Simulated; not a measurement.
# Sn_Ca in CaO (Fm-3m), charge +1, part 2 of 2

Aim: the structure, spin and electronic states of Sn_Ca in CaO (Fm-3m) with charge +1. The model is a cell of 54 host atoms with 1 Ca taken out and 1 Sn put in.

Plane-wave PAW DFT, r2SCAN; relaxation and single points of a defect supercell at fixed charge in a uniform background.

So far: Set-up; Relaxing the atoms, r2SCAN.

## (3) Levels and charges at this geometry

Level of this step: plane-wave PAW DFT, r2SCAN; single point of a charged defect supercell on the structure relaxed with r2SCAN; PAW set soft_1.

Defect states can disperse in a cell of this size, so the energy is taken again at a 2×2×2 shifted mesh, on the relaxed structure. This run also reports how far each state near the gap is spread, and the spin density at the nuclei.

The sampling is now a 2×2×2 shifted mesh.

Contents of qp1_M1.point/input.yaml:

```yaml
crystal:
  checkpoint: "../qp1_M1.relax.run"
  host: checkpoint
total_charge: 1
basis:
  ecutwfc: 500
  xc_grid: 2
hamiltonian:
  xc: r2scan
  pseudopotentials: { kind: paw, paw: { folder: soft_1 } }
kpoints:
  mp_grid: { grid: [2, 2, 2], shift: [0.5, 0.5, 0.5] }
magnetization:
  spin_polarized: true
  initial_magnetization: 1
  spin_locking: { lock_magnetization: hard }
scf:
  occupations: { method: fermi_dirac, width: 0.01 }
  max_iter: 100
output:
  forces: true
  eigenvalues: true
  charged_corrections:
    epsilon: 3.85
    static_epsilon: 16.67
    defect_position: [0.666667, 0.666667, 0.333333]
  eigenstates: { localisation: true }
  populations: true
  efg: {}
checkpoint:
  read: "../qp1_M1.relax.run"
  write: "../qp1_M1.point.run"
  compress: false
  write_wavefunctions: false
  write_every: 100000
```

The run is started by

```sh
> dft run input.yaml --threads 4 --pin off --max-ram 15073MiB --backend cpu --events-out ev --progress --plain --runs-dir out
```

Numbers of over 12 decimals in the logs are rounded to 6 here.

What it wrote:

```text
[...]
crystal.checkpoint: the structure is that of <dir>, a `relax` run, at its step 5: its result, under r2scan at a charge of 1 e; 54 atoms read, 0 with a starting moment; crystal.structure_sha256 for this input is
Sn: output.efg is read without spin–orbit coupling, which moves field gradients at and beside such atoms by some per cent and up to a factor of two; PAW files take it under magnetization.noncollinear and magnetization.spin_orbit
[...]
Crystal: 54 atoms, lattice volume = 744.345 Å³
Basis set: ecut = 500 eV, 18883 PW (Γ), exchange–correlation on 150×150×150 points (8 copies of the dense FFT grid, shifted against one another)
Bands: 272, of which v1, the nominal top of the filled ones, is band 218 counted from 1 (217 counted from 0)
Symmetry: 1 space group operations
[...]
k-points: 4 of 8 (time reversal used)
[...]
Stability of the state it starts from, as read at its close in the collinear treatment: not read, because the mixer in use, unlike msr1, does not test its closes by its own steps (another_mixer); its run was given moments
Starting moments: Σ|m| = 1 μB on 54 of 54 sites; this step starts from the density that it was given
[...]
SCF iter   8: F=-68862.398412 eV  HF=-68862.398412 eV  |F-HF|=6.39e-9  |Δ(HF+E_count)|=   1.47e-8  Δρ=7.99e-7 (↑7.76e-7 ↓7.99e-7)  dr2=1.40e-8  dr2_τ=2.48e-10  dr2_m=3.59e-10  M=1.000 μB ∫|m|=1.155 μB  ethr=2.16e-11  ⟨swp⟩=3.0  Hψ=5136  notcnv=0
SCF 1 converged in 8 iterations: F = -68862.398412 eV  dr2 = 1.40e-8
[...]
this state was not tested for a lower state beside it, because the mixer in use, unlike msr1, does not test its closes by its own steps (another_mixer; see scf.mixing.algorithm and scf.lower_state_search)
SCF converged after 8 iterations
Magnetization: 1.0000 μB (218.0000 up, 217.0000 down)
Absolute magnetization: 1.1418 μB (∫|ρ↑−ρ↓|, with the PAW one-centre terms)
[...]
Per-site moments (μB) at R_I (Å): [(0.00389658, 0.984427), (0.00138701, 0.984880), (-2.9459420740801642e-5, 0.989559), [... 51 left out ...]
Free energy (F): -68862.398412 eV
[...]
Internal energy: -68862.398412 eV  (E = F + TS)
E sigma→0 (E₀):  -68862.398412 eV
Fermi energy:    10.268061 (↑ 11.034308, ↓ 9.002914) eV
[...]
--- Forces (eV/Å), atoms counted from 1 ---
  atom   1  Ca     0.00191607    -0.00084409     0.00246851
  atom   2  O      0.00322706    -0.00570736    -0.00678905
  [... 6 atoms left out ...]
  atom   9  Ca    -0.00246217    -0.00771265    -0.00275472
  [... 3 atoms left out ...]
  atom  13  Ca     0.00132342    -0.00040823     0.00332558
  [... 1 atom left out ...]
  atom  15  Ca     0.00074335     0.00367662     0.00211973
  [... 12 atoms left out ...]
  atom  28  O      0.00258831    -0.00517977    -0.06667397
  [... 3 atoms left out ...]
  atom  32  O      0.00348726    -0.06112307    -0.00537725
  [... 1 atom left out ...]
  atom  34  O      0.06919697     0.00172967     0.00198671
  [... 9 atoms left out ...]
  atom  44  O     -0.05919874     0.00089023     0.00103569
  [... 1 atom left out ...]
  atom  46  O      0.00394678     0.06522288    -0.00204575
  [... 3 atoms left out ...]
  atom  50  O      0.00149993     0.00086269     0.06223668
  atom  51  Sn    -0.00060660    -0.00030708     0.00100448
  [... 3 atoms left out ...]
  max |Σ_I F_I| component: 9.25e-2 eV/Å
--- PAW observables at the nuclei: V_zz in 10²¹ V/m², potentials from the cell's mean, atoms counted from 1 ---
  [... 16 lines on atoms farther from the defect left out ...]
  atom   9  Ca V_zz =    +0.628115   η = 0.7330   by run symmetry: allowed
            electrostatic potential = -2216.954136 V   contact ρ = 41613.984028 e/Å³   contact ρ_s (e/Å³): all electrons +0.006538, valence +0.006334
  [... 6 lines on atoms farther from the defect left out ...]
  atom  13  Ca V_zz =    +0.620166   η = 0.7867   by run symmetry: allowed
[...]
atom  15  Ca V_zz =    +0.626425   η = 0.7483   by run symmetry: allowed
[...]
atom  28  O  V_zz =    +5.173032   η = 0.0012   by run symmetry: allowed
[...]
atom  32  O  V_zz =    +5.079747   η = 0.0014   by run symmetry: allowed
[...]
atom  34  O  V_zz =    +5.173733   η = 0.0026   by run symmetry: allowed
[...]
atom  44  O  V_zz =    +5.037141   η = 0.0018   by run symmetry: allowed
[...]
atom  46  O  V_zz =    +5.122859   η = 0.0016   by run symmetry: allowed
[...]
atom  50  O  V_zz =    +5.036764   η = 0.0008   by run symmetry: allowed
[...]
atom  51  Sn V_zz =    -0.023126   η = 0.8497   by run symmetry: allowed
[...]
--- Charged-cell corrections in eV (Makov–Payne, q = +1.000 e, ε = 3.850 of the electrons, 16.670 with the ions) ---
[...]
E_corr1          = +0.595995  (monopole, q²α_M/2εL)
  F Makov-Payne    = n/a  (the rows are of the electrons' constant alone; dft place-levels tells what screens the charge)
[...]
--- Band table (eV; the first three rows and the last of 8) ---
[...]
[... further k-points left out ...]
--- Löwdin populations: 54 sites ---
  site symbol       q [e]    m [muB]
     0     Ca      8.3320     0.0030
     1      O      7.3636     0.0016
  [... 6 atoms left out ...]
     8     Ca      8.3318     0.0027
  [... 3 atoms left out ...]
    12     Ca      8.3319     0.0027
  [... 1 atom left out ...]
    14     Ca      8.3319     0.0027
  [... 12 atoms left out ...]
    27      O      7.2043     0.0912
  [... 3 atoms left out ...]
    31      O      7.2067     0.0930
  [... 1 atom left out ...]
    33      O      7.2044     0.0911
  [... 9 atoms left out ...]
    43      O      7.2078     0.0940
  [... 1 atom left out ...]
    45      O      7.2057     0.0920
  [... 3 atoms left out ...]
    49      O      7.2080     0.0939
    50     Sn     12.9537     0.3508
  [... 3 atoms left out ...]
  spilling = 0.017288 (of n_electrons = 435.000000)
```

It took 4.6 min on 4 threads of Arm Neoverse V1, shared host; peak memory 5.4 GiB.

Reading the cycles: dr2 is the Hartree energy of the density residual (eV), the measure of convergence; HF is the Harris–Foulkes estimate of the energy, which meets the free energy F at convergence.

Under r2SCAN at a 2×2×2 shifted mesh the largest force component on this structure is 0.07 eV/Å.

States next to the filling edge at the first k-point, on the run's own zero (eigenstates.tsv). The participation number counts the atoms that a state is spread over, of 54; bands count from 0.

| spin | band | energy (eV) | occupation | participation | largest share on | share |
| --- | --- | --- | --- | --- | --- | --- |
| down | 211 | 7.203 | 1.00 | 20.0 | O26 | 0.09 |
| down | 212 | 7.203 | 1.00 | 19.7 | O52 | 0.09 |
| down | 213 | 7.204 | 1.00 | 19.5 | O40 | 0.08 |
| down | 214 | 7.323 | 1.00 | 24.2 | O8 | 0.06 |
| down | 215 | 7.470 | 1.00 | 25.4 | O52 | 0.05 |
| down | 216 | 7.470 | 1.00 | 25.4 | O26 | 0.05 |
| down | 217 | 10.529 | 0.00 | 7.2 | Sn51 | 0.30 |
| down | 218 | 12.318 | 0.00 | 44.7 | Ca23 | 0.03 |
| down | 219 | 12.319 | 0.00 | 44.7 | Ca29 | 0.03 |
| down | 220 | 12.333 | 0.00 | 45.0 | Ca25 | 0.03 |
| down | 221 | 12.771 | 0.00 | 43.6 | Ca23 | 0.03 |
| up | 212 | 7.196 | 1.00 | 19.3 | O52 | 0.09 |
| up | 213 | 7.198 | 1.00 | 19.0 | O40 | 0.08 |
| up | 214 | 7.314 | 1.00 | 23.4 | O8 | 0.06 |
| up | 215 | 7.458 | 1.00 | 24.5 | O52 | 0.06 |
| up | 216 | 7.458 | 1.00 | 24.5 | O26 | 0.06 |
| up | 217 | 9.931 | 1.00 | 6.9 | Sn51 | 0.30 |
| up | 218 | 12.313 | 0.00 | 44.8 | Ca23 | 0.03 |
| up | 219 | 12.313 | 0.00 | 44.8 | Ca29 | 0.03 |
| up | 220 | 12.324 | 0.00 | 45.1 | Ca25 | 0.03 |
| up | 221 | 12.760 | 0.00 | 43.8 | Ca23 | 0.03 |
| up | 222 | 12.789 | 0.00 | 42.8 | Ca23 | 0.04 |

Under r2SCAN at the first k-point of a 2×2×2 shifted mesh, the highest filled state is spin up, spread over 7 of 54 atoms, and the lowest empty one, 0.60 eV above it, is spin down, spread over 7 of 54 atoms.

Löwdin populations of the atoms near the centre, and their excess over far atoms of the same element, which can also hold differences between inequivalent host sites (the log counts sites from 0):

| atom | distance from the centre (Å) | electrons | excess |
| --- | --- | --- | --- |
| Sn51 | 0.02 | 12.954 | - |
| O46 | 2.32 | 7.206 | -0.158 |
| O44 | 2.33 | 7.208 | -0.156 |
| O28 | 2.33 | 7.204 | -0.159 |
| O50 | 2.33 | 7.208 | -0.155 |
| O34 | 2.34 | 7.204 | -0.159 |
| O32 | 2.34 | 7.207 | -0.157 |
| Ca9 | 3.40 | 8.332 | -0.002 |

The largest moments in the atoms' spheres: Sn51 0.19, O44 0.09, O50 0.09, O32 0.09, O46 0.09, O28 0.09 μB.

Contact couplings A = (2/3) μ0 ge μB gN μN ρs / (2S h), for each element's most abundant magnetic isotope:

| atom | isotope | distance from the centre (Å) | contact spin density (e/Å³) | A (MHz) |
| --- | --- | --- | --- | --- |
| Sn51 | 119Sn | 0.02 | 92.4 | -22957.4 |
| O44 | 17O | 2.33 | 0.875 | -78.6 |
| O50 | 17O | 2.33 | 0.875 | -78.6 |
| O32 | 17O | 2.34 | 0.870 | -78.1 |
| O46 | 17O | 2.32 | 0.864 | -77.6 |
| O34 | 17O | 2.34 | 0.858 | -77.1 |
| O28 | 17O | 2.33 | 0.858 | -77.0 |
| Ca7 | 43Ca | 4.80 | 0.115 | -5.2 |
| Ca1 | 43Ca | 4.80 | 0.115 | -5.1 |
| Ca19 | 43Ca | 4.81 | 0.113 | -5.0 |

From the caveats of place-levels on the r2SCAN run of this state at a 2×2×2 shifted mesh, each cut to its opening words:

- charge +1 (1 μB): its alignment with the host at atomic sites is doubtful: the cell is too small to show whether the defect's potential has decayed: take a larger one
- charge +1 (1 μB): flagged: stability check not made

## (4) Results

- charge: +1
- total moment: 1.00 μB, locked in the input
- energy gained in the first finished relaxation of this state as set up: 0.89 eV, from the randomly displaced start
- largest displacement from the ideal sites: 0.07 Å
- neighbours of Sn51: O 2.32, O 2.32, O 2.33, O 2.33, O 2.34, O 2.34 Å
- move of Sn51 off its site: 0.01 Å
- highest filled state at the first k-point: spin up, spread over 7 of 54 atoms
- lowest empty state at the first k-point: 0.60 eV above it, spin down, spread over 7 of 54 atoms
- largest moment in an atom's sphere: 0.19 μB on Sn51
- largest contact hyperfine coupling: -22957 MHz (119Sn, Sn51)

At charge +1 the cell relaxes by 0.89 eV from its start (a figure that depends in part on that start) in its first finished relaxation; after the last one (r2SCAN) atoms stand up to 0.07 Å from the ideal sites; at the first k-point the highest filled state is spread over 7 of 54 atoms and the lowest empty one lies 0.60 eV above it. place-levels (r2SCAN) holds charge +1 at 1 μB, and puts (+2/+1) at 2.85 eV (no change of the lowest state) and (+1/0) at 2.16 eV (no change of the lowest state) above the valence top, with a gap of 4.20 eV. The energy fell by 0.887 eV from the randomly displaced start; against the sites as typed, O34 ends farthest off, by 0.07 Å, once the mean shift is taken out. Against a neutral run at the same places, place-levels reads the difference in charge as narrow (1.41 Å where it is widest against the cell, wide from 1.44 Å); the carrier so read can be that of either run. Limits: r2SCAN makes the gap too small and tends to spread out bound carriers; spin–orbit coupling, which can matter with heavy atoms, is left out.

[Logs are printed without paths, hosts, clocks, repeated set-up lines and the standing remarks that a program may print on its own settings, such as how far it seeks lower states.]

[Hosts, paths, dates, database ids (printed as entryN), source tags and the programs' standing remarks are cut or masked in the printed files.]

[A defect's name tells the site on which it was built; relaxed atoms can leave that site.]

[For some hosts the program warned that the k-mesh of the response run may be too coarse for force constants and the static dielectric constant; such warnings are not shown here.]
